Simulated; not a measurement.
# Fe_C in C (Fd-3m), charge 0, part 2 of 2

Aim: the structure, spin and electronic states of Fe_C in C (Fd-3m) with charge 0. The model is a cell of 128 host atoms with 1 C taken out and 1 Fe put in.

Plane-wave PAW DFT, PBEsol; relaxation and single points of a defect supercell.

So far: The structure; Relaxing the atoms, PBEsol.

### Step 3. Single point

Level of this step: plane-wave PAW DFT, PBEsol; single point of a neutral defect supercell on the structure relaxed with PBEsol; PAW set soft_1.

Defect states can disperse in a cell of this size, so the energy is taken again at a 2×2×2 shifted mesh, on the relaxed structure. This run also reports how far each state near the gap is spread.

The sampling is now a 2×2×2 shifted mesh.

q0.point/input.yaml

```yaml
crystal:
  checkpoint: "../q0.relax.run"
  host: checkpoint
basis:
  ecutwfc: 420
  xc_grid: 2
hamiltonian:
  xc: pbesol
  pseudopotentials: { kind: paw, paw: { folder: soft_1 }, xc_functional: pbe }
kpoints:
  mp_grid: { grid: [2, 2, 2], shift: [0.5, 0.5, 0.5] }
scf:
  occupations: { method: fermi_dirac, width: 0.01 }
  max_iter: 80
output:
  forces: true
  eigenvalues: true
  charged_corrections:
    epsilon: 5.87
    static_epsilon: 5.87
    defect_position: [0.5, 0.5, 0.5]
  eigenstates: { localisation: true }
  populations: true
  band_densities: [{ bands: [v1, v1] }, { bands: [c1, c1] }]
  write_density: true
  write_potential: true
  volumetric_format: npy
checkpoint:
  read: "../q0.relax.run"
  write: "../q0.point.run"
  compress: false
  write_wavefunctions: false
  write_every: 100000
```

On the command line:

```bash
> dft run input.yaml --threads 4 --pin off --max-ram 7536MiB --backend cpu --events-out ev --progress --plain --runs-dir out
```

Numbers of over 12 decimals in the logs are rounded to 6 here.

The program printed:

```text
[...]
crystal.checkpoint: the structure is that of <dir>, a `relax` run, at its step 6: its result, under pbesol at a charge of 0 e; 128 atoms read, 0 with a starting moment; crystal.structure_sha256 for this input is
[...]
Crystal: 128 atoms, lattice volume = 718.100 Å³
Basis set: ecut = 420 eV, 14163 PW (Γ), exchange–correlation on 144×144×144 points (8 copies of the dense FFT grid, shifted against one another)
Bands: 390, of which v1, the nominal top of the filled ones, is band 262 counted from 1 (261 counted from 0)
Symmetry: 1 space group operations
[...]
k-points: 4 of 8 (time reversal used)
[...]
Stability of the state it starts from, as read at its close in the unpolarized treatment: not read negative (Ritz values of 1 − χ₀K, real part plus size of imaginary part, from 1.1 to 1.7, by its mixing steps under no symmetry)
[...]
iter 1 solved again at ethr=5.50e-6 eV; its pass at ethr=3.10e-3 eV (dr2=2.88e-2 eV) is discarded
[...]
SCF iter   6: F=-35769.610225 eV  HF=-35769.610225 eV  |F-HF|=5.00e-9  |Δ(HF+E_count)|=   7.25e-8  Δρ=1.45e-6  dr2=1.36e-8  ethr=1.91e-11  ⟨swp⟩=14.0  Hψ=10266  notcnv=0
SCF 1 converged in 6 iterations: F = -35769.610225 eV  dr2 = 1.36e-8
[...]
SCF converged after 6 iterations
Free energy (F): -35769.610225 eV
[...]
Internal energy: -35769.610225 eV  (E = F + TS)
E sigma→0 (E₀):  -35769.610225 eV
Fermi energy:    15.528090 eV
[...]
--- Forces (eV/Å), atoms counted from 1 ---
  atom   1  C      0.03360322     0.03212832     0.03278192
  atom   2  C     -0.03178852    -0.03186073    -0.03217607
  [... 51 atoms left out ...]
  atom  54  C     -0.12976132     0.04047162     0.03825894
  atom  55  C      0.11755215    -0.11347349    -0.03991200
  [... 5 atoms left out ...]
  atom  61  C      0.11627265    -0.04323544    -0.11307868
  [... 16 atoms left out ...]
  atom  78  C      0.04208077    -0.11683345     0.04370777
  atom  79  C     -0.11918607     0.11606650    -0.04269679
  [... 4 atoms left out ...]
  atom  84  C      0.03683369     0.04082415    -0.12345002
  atom  85  Fe     0.10421423     0.11567566     0.11019804
  atom  86  C     -0.07394377    -0.08891677    -0.08118373
  atom  87  C      0.04482605     0.04603535    -0.00917571
  [... 5 atoms left out ...]
  atom  93  C      0.04522085    -0.00312411     0.04704791
  [... 35 atoms left out ...]
  max |Σ_I F_I| component: 2.05e-6 eV/Å
--- Band table (eV) ---
[...]
[... further k-points left out ...]
--- Löwdin populations: 128 sites ---
  site symbol       q [e]
     0      C      3.9872
     1      C      3.9871
  [... 51 atoms left out ...]
    53      C      4.1104
    54      C      3.9979
  [... 5 atoms left out ...]
    60      C      3.9979
  [... 16 atoms left out ...]
    77      C      4.1105
    78      C      3.9979
  [... 4 atoms left out ...]
    83      C      4.1105
    84     Fe     15.3862
    85      C      4.1128
    86      C      3.9972
  [... 5 atoms left out ...]
    92      C      3.9973
  [... 35 atoms left out ...]
  spilling = 0.003283 (of n_electrons = 524.000000)
--- Band densities, each state counted as filled ---
  window                                       electrons  max residual (eV)  cut levels
  bands: [v1, v1]                               2.000000             1.3e-9           1
  bands: [c1, c1]                               2.000000             1.4e-4           0
```

Elapsed: 1.8 min, on 4 threads of Intel Xeon Platinum 8259CL at 2.50GHz (Skylake/Cascade Lake), shared host; peak memory 5 GiB; 6.6 min of CPU time.

Under PBEsol at a 2×2×2 shifted mesh the largest force component on this structure is 0.13 eV/Å, so it isn't at rest in these settings.

From eigenstates.tsv, first k-point; energies on the run's zero. The participation number counts the atoms that a state is spread over, of 128; bands count from 0.

```
spin  band  energy (eV)  occupation  participation  largest share on  share
both   256       12.504        2.00           58.6              Fe85   0.10
both   257       12.947        2.00          105.0              Fe85   0.05
both   258       13.389        2.00          115.8              Fe85   0.03
both   259       13.389        2.00          115.8              Fe85   0.03
both   260       14.296        2.00            1.8              Fe85   0.75
both   261       14.296        2.00            1.8              Fe85   0.75
both   262       16.840        0.00            5.5              Fe85   0.39
both   263       17.027        0.00            5.9              Fe85   0.37
both   264       17.028        0.00            5.9              Fe85   0.37
both   265       18.272        0.00          119.7              C103   0.01
both   266       18.272        0.00          119.6               C31   0.01
```

Under PBEsol at the first k-point of a 2×2×2 shifted mesh, the highest filled state is spread over 2 of 128 atoms, and the lowest empty one, 2.54 eV above it, is spread over 5 of 128 atoms.

Valence electrons by atom (Löwdin), nearest atoms first, with the excess over far atoms of the same element, which can also hold differences between inequivalent host sites (the log counts sites from 0):

```csv
atom,distance from the centre (Å),electrons,excess
Fe85,0.01,15.386,-
C86,1.72,4.113,0.126
C54,1.73,4.110,0.123
C78,1.73,4.111,0.123
C84,1.73,4.110,0.123
C55,2.54,3.998,0.011
C87,2.54,3.997,0.010
C79,2.54,3.998,0.011
```

Smooth density of the highest filled band in the ac plane at fractional y = 0.500, through the centre, with atoms of C and Fe within 0.45 Å of it.

Ten steps, logarithmic in the rise over the least value, from '0' (0.0 Å⁻³) to '9' (2.0 Å⁻³), each cell a mean:
```
0000000000000000000000000000
0000000000000000000000000000
0000000000000000000000000000
0000000000000000000000000000
0000000000000000000000000000
0000000000000000000000000000
0000000110000011000000000000
0000000110000001000000000000
0000000000001000000000000000
0000000000023321000000000000
0000000100136764100110000000
0000000110026997300110000000
0000000000014898410000000000
0000000000001355420000000000
0000000000000012210000000000
0000000000000000000000000000
0000000000000010000110000000
0000000000000011000110000000
0000000000000000000000000000
0000000000000000000000000000
0000000000000000000000000000
0000000000000000000000000000
0000000000000000000000000000
0000000000000000000000000000
```
Columns run along a (10.1 Å), rows up along c (10.1 Å). Atoms in or near the plane, at fractional coordinates: C at (0.00, 0.00), C at (0.00, 0.25), C at (0.00, 0.50), C at (0.00, 0.75), C at (0.25, 0.00), C at (0.25, 0.25), C at (0.25, 0.50), C at (0.25, 0.75), C at (0.50, 0.00), C at (0.50, 0.25), Fe at (0.50, 0.50), C at (0.50, 0.75), C at (0.75, 0.00), C at (0.75, 0.25) and more.

Smooth density of the lowest empty band in the ac plane at fractional y = 0.500, through the centre, with atoms of C and Fe within 0.45 Å of it.

Values in units of 1e-1 Å⁻³, 13 rows by 16 columns, each cell a mean:
```
0.0 0.0 0.0 0.0 0.0 0.0 0.0 0.0 0.0 0.0 0.0 0.0 0.0 0.0 0.0 0.1
0.0 0.1 0.1 0.0 0.0 0.0 0.0 0.0 0.0 0.0 0.0 0.0 0.0 0.0 0.0 0.0
0.0 0.1 0.1 0.0 0.0 0.0 0.0 0.0 0.1 0.1 0.0 0.0 0.0 0.0 0.0 0.0
0.0 0.0 0.0 0.1 0.1 0.0 0.1 0.0 0.1 0.1 0.0 0.0 0.0 0.0 0.0 0.0
0.0 0.0 0.0 0.1 0.1 0.2 0.4 0.4 0.2 0.1 0.1 0.0 0.0 0.0 0.0 0.0
0.0 0.1 0.1 0.1 0.1 0.3 0.5 2.7 1.4 0.2 0.1 0.1 0.1 0.1 0.0 0.0
0.0 0.0 0.0 0.0 0.0 0.1 0.4 4.8 7.7 1.3 0.2 0.1 0.0 0.1 0.0 0.0
0.0 0.0 0.0 0.0 0.0 0.0 0.1 0.5 1.5 0.8 0.4 0.1 0.0 0.0 0.0 0.0
0.0 0.0 0.0 0.0 0.0 0.0 0.0 0.1 0.2 0.3 0.2 0.0 0.0 0.0 0.0 0.0
0.0 0.0 0.0 0.0 0.0 0.0 0.0 0.0 0.1 0.1 0.1 0.1 0.0 0.0 0.0 0.0
0.0 0.0 0.0 0.0 0.0 0.0 0.0 0.0 0.1 0.0 0.1 0.1 0.0 0.0 0.0 0.0
0.0 0.0 0.0 0.0 0.0 0.0 0.0 0.0 0.1 0.1 0.0 0.0 0.0 0.1 0.1 0.0
0.0 0.0 0.0 0.0 0.0 0.0 0.0 0.0 0.0 0.0 0.0 0.0 0.0 0.0 0.0 0.0
```
Columns run along a (10.1 Å), rows up along c (10.1 Å). Atoms in or near the plane, at fractional coordinates: C at (0.00, 0.00), C at (0.00, 0.25), C at (0.00, 0.50), C at (0.00, 0.75), C at (0.25, 0.00), C at (0.25, 0.25), C at (0.25, 0.50), C at (0.25, 0.75), C at (0.50, 0.00), C at (0.50, 0.25), Fe at (0.50, 0.50), C at (0.50, 0.75), C at (0.75, 0.00), C at (0.75, 0.25) and more.

Electrostatic potential energy in the ac plane at fractional y = 0.500, through the centre, with atoms of C and Fe within 0.45 Å of it. With pseudopotentials it is smooth inside the atoms' cores, unlike the true potential.

Values in eV, 13 rows by 16 columns, each cell a mean:
```
-24   2  13  -1 -24   2  13  -1 -24   1  13  -1 -24   1  13  -1
  3  -3  11  12   4  -3  11  12   3  -4  11  12   3  -3  11  12
-14  -6   1 -22 -14  -7   2 -20 -16  -7   2 -20 -14  -7   1 -20
-34   1  12 -11 -32   3  12  -9 -32   0  12 -11 -33   0  12 -11
  2   3  13  12   1   6  12  11   6   2  12  12   3   2  12  12
 -6 -11   2 -10  -6  -3  -1 -22 -11  -4   2  -9  -6 -11   1  -9
-37   1   9 -23 -36   4   5 -30 -40  -9  10 -18 -38  -1   9 -21
 -2   4  13  11  -2   5  13   6 -12  -3  13  12  -2   4  13  11
  0 -12   4   1   0 -12   5   3   4  -3   7   3   0 -12   5   1
-33   0   6 -27 -34   1   6 -27 -32  -1   4 -25 -33   0   6 -27
-12   4  14   7 -12   4  14   6 -14   3  13   6 -14   2  14   7
  2  -9   8   9   2  -9   8   9   2  -8   8   9   3  -8   8   9
-24  -2   3 -27 -25  -2   3 -27 -24  -3   3 -27 -24  -3   2 -27
```
Columns run along a (10.1 Å; values clipped at the 3rd and 97th percentile), rows up along c (10.1 Å). Atoms in or near the plane, at fractional coordinates: C at (0.00, 0.00), C at (0.00, 0.25), C at (0.00, 0.50), C at (0.00, 0.75), C at (0.25, 0.00), C at (0.25, 0.25), C at (0.25, 0.50), C at (0.25, 0.75), C at (0.50, 0.00), C at (0.50, 0.25), Fe at (0.50, 0.50), C at (0.50, 0.75), C at (0.75, 0.00), C at (0.75, 0.25) and more.

### Step 4. Results

```
charge                                                                 : 0
total moment                                                           : none, the run has no spin polarisation
energy gained in the first finished relaxation of this state as set up : 12.62 eV, from the randomly displaced start
largest displacement from the ideal sites                              : 0.19 Å
neighbours of Fe85                                                     : C 1.73, C 1.73, C 1.73, C 1.73, C 2.54, C 2.54, C 2.54, C 2.54, C 2.54, C 2.54, C 2.54, C 2.54, C 2.54, C 2.55 Å
move of Fe85 off its site                                              : 0.01 Å
highest filled state at the first k-point                              : spread over 2 of 128 atoms
lowest empty state at the first k-point                                : 2.54 eV above it, spread over 5 of 128 atoms
```

**Reading.** At charge 0 the cell relaxes by 12.62 eV from its start (a figure that depends in part on that start) in its first finished relaxation; after the last one (PBEsol) atoms stand up to 0.19 Å from the ideal sites; at the first k-point the highest filled state is spread over 2 of 128 atoms and the lowest empty one lies 2.54 eV above it. place-levels (PBEsol) holds charge 0 at 0 μB (lowest) and 2 μB (1.94 eV over the lowest), and puts (+1/0) at 0.00 eV (with band filling) and (0/−1) at 3.56 eV above the valence top, with a gap of 4.02 eV. The energy fell by 12.624 eV from the randomly displaced start; against the sites as typed, C54 ends farthest off, by 0.19 Å, once the mean shift is taken out. Keep in mind: PBEsol makes the gap too small and tends to spread out bound carriers; force components of up to 0.13 eV/Å remain in a run at the final settings.

[Logs are printed without paths, hosts, clocks, repeated set-up lines and the standing remarks that a program may print on its own settings, such as how far it seeks lower states.]

[Hosts, paths, dates, database ids (printed as entryN), source tags and the programs' standing remarks are cut or masked in the printed files.]

[A defect's name tells the site on which it was built; relaxed atoms can leave that site.]

[For some hosts the program warned that the k-mesh of the response run may be too coarse for force constants and the static dielectric constant; such warnings are not shown here.]
